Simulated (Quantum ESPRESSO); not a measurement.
Consider DyZn (P4/mmm).

```
CELL_PARAMETERS angstrom
3.56800 0.00000 0.00000
0.00000 3.56800 0.00000
0.00000 0.00000 3.54500
ATOMIC_POSITIONS crystal
Dy 0.00000 0.00000 0.00000
Zn 0.50000 0.50000 0.50000
```

Absorber: atom 2, with 8 Dy at 3.08 Å, 2 Zn at 3.54 Å and 4 Zn at 3.57 Å (cube and octahedron, as in bcc, site symmetry 4/mmm). Method: Quantum ESPRESSO XSpectra, LDA, excited-electron core hole (neutral cell), 8-atom cell with 6.2 Å between holes, 5×5×5 k points, dipole transitions, Lorentzian half width 0.83 eV up to 4 eV, rising linearly to 1.75 eV at 25 eV (not a setting of the program: the run's 0.4 eV curve was folded afterwards with a further Lorentzian), without spin-orbit coupling.

Q: Where do the maxima of the Zn K edge fall?

Main maxima up to 30 eV above the zero (height): 1.7 eV (0.79), 8.6 eV (1.56) and 21.9 eV (1.16). A K edge sees empty p states on the absorber. The total-energy difference is 9676.18 eV. One term is added: -30.82 eV, since the hole is spin-paired here and a spin-polarised one costs that much less in the free atom (computed apart). The photon energy is then 9645.36 eV. The tabulated edge of the element is 9659 eV. The functional leaves an error in such absolute values: in the free atom LDA prices this hole 19.1 eV below PBE (computed apart), and PBE is itself good to a few eV.

The Zn K spectrum (energy from the energy zero of the input (xe0, at the border of filled and empty states); intensity scaled to a mean of 1 over the first 20 eV; folded afterwards to Lorentzian half width 0.83 eV up to 4 eV, rising linearly to 1.75 eV at 25 eV; the points at xe0, where the cut of filled states can leave a spike, are interpolated):

```
E (eV)  intensity
  -2.0       0.11
  -1.5       0.14
  -1.0       0.18
  -0.5       0.25
   0.0       0.36
   0.5       0.49
   1.0       0.65
   1.5       0.77
   2.0       0.78
   2.5       0.73
   3.0       0.65
   3.5       0.60
   4.0       0.61
   4.5       0.68
   5.0       0.78
   5.5       0.92
   6.0       1.05
   6.5       1.14
   7.0       1.21
   7.5       1.33
   8.0       1.48
   8.5       1.55
   9.0       1.52
   9.5       1.42
  10.0       1.31
  10.5       1.23
  11.0       1.16
  11.5       1.09
  12.0       1.04
  12.5       1.01
  13.0       1.00
  13.5       0.99
  14.0       0.98
  14.5       0.97
  15.0       0.96
  15.5       0.96
  16.0       0.97
  16.5       0.98
  17.0       0.98
  17.5       0.99
  18.0       1.01
  18.5       1.05
  19.0       1.11
  19.5       1.15
  20.0       1.16
  20.5       1.15
  21.0       1.15
  21.5       1.16
  22.0       1.16
  22.5       1.15
  23.0       1.14
  23.5       1.11
  24.0       1.08
  24.5       1.06
  25.0       1.05
  25.5       1.05
  26.0       1.04
  26.5       1.03
  27.0       1.02
  27.5       1.02
  28.0       1.03
  28.5       1.04
  29.0       1.06
  29.5       1.07
  30.0       1.09
  30.5       1.11
  31.0       1.13
  31.5       1.13
  32.0       1.12
```

The run has no spin polarisation, although Dy can carry a moment. Lanthanide 4f electrons are frozen in the core. The holes are only 6.2 Å apart, so the shape is probably not converged with cell size; no larger cell was run here. The structure is a published determination, not relaxed.

Wall times of the underlying runs (LDA, DyZn, cutoff 62 Ry), all on 4 MPI ranks of AMD EPYC 9R45 (Zen 5), shared host:

| program | run | atoms | k-mesh | core hole | wall time |
| --- | --- | --- | --- | --- | --- |
| Quantum ESPRESSO's pw.x | SCF | 2 | 8×8×8 | – | 5.1 s |
| Quantum ESPRESSO's pw.x | SCF | 8 | 5×5×5 | XCH | 32 s |
| Quantum ESPRESSO's xspectra.x | absorption spectrum | 8 | 5×5×5 | XCH | 2.9 min |

Each time is that of one step. Some steps read the files of earlier runs, which need not all be listed here.

[Banner, clock and machine lines of the logs are left out without a mark of their own.]

[Logs are printed without paths, hosts, clocks, repeated set-up lines and the standing remarks that a program may print on its own settings, such as how far it seeks lower states.]

[Hosts, paths, dates, database ids (printed as entryN), source tags and the programs' standing remarks are cut or masked in the printed files.]

[Lists of maxima count a maximum above −3 eV only where it reaches 4 % of the highest in the window and stands out from its surroundings by 2 % of it (1.5 % where it reaches 55 %); shoulders and weaker maxima are passed over, and of the rest the first, up to two pre-edge ones and the few strongest are named.]

[This study's Quantum ESPRESSO runs used version 7.5.]
